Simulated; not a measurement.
Entries from a set of simulations; values are calculated unless marked as measured.

```xyz
2
Lattice="3.128 0.000 0.000 0.000 3.128 0.000 0.000 0.000 3.128" Properties=species:S:1:pos:R:3 pbc="T T T" subject="ZnAu (Pm-3m): phonons and vibrational spectra" method="DFT PBEsol, scalar-relativistic, plane waves, PAW" program="unnamed code" settings_of_one_run="cutoff 420 eV, 16×16×16 k-mesh, 4×4×4 q-mesh, Methfessel-Paxton occupations, smearing width 0.2 eV" cost="4 runs, 9.2 min in all on 4 threads of Arm Neoverse V2, shared host (the runs of this entry)" notes="The program’s warnings: vibrations at or below zero. With no gap, or one that is small against the smearing, the frequencies hang on the k mesh and the smearing, most of all near Kohn anomalies. The phonon runs are without spin polarisation, although the cell has an odd electron count. Spin-orbit coupling is left out, which can matter for the heavy elements here. These are harmonic frequencies at zero temperature: anharmonic shifts, linewidths and thermal expansion are left out." space_group_after_relaxation_within_0p01_a="Pm-3m" volume_per_atom="15.3 Å³" electronic_character="no gap on this mesh" highest_optical_mode_at_the_zone_centre_no_lo_to_term="144 cm⁻¹" lowest_optical_zone_centre_mode="144 cm⁻¹" lowest_mode_on_the_q_mesh_acoustic_modes_at_gamma_apart="8.5 cm⁻¹" highest_frequency_on_the_path_or_at_a_solved_wavevector="177 cm⁻¹" zero_point_energy_per_atom="19.0 meV" heat_capacity_at_300_k="24.3 J/(mol atoms K)" vibrational_entropy_at_300_k="47.3 J/(mol atoms K)" debye_temperature_second_moment="213 K" imaginary_modes_on_the_4x4x4_q_mesh="none"
Zn    1.564    1.564    1.564
Au    0.000    0.000    0.000
```

[Logs are printed without paths, hosts, clocks, repeated set-up lines and the standing remarks that a program may print on its own settings, such as how far it seeks lower states.]

[Hosts, paths, dates, database ids (printed as entryN), source tags and the programs' standing remarks are cut or masked in the printed files.]
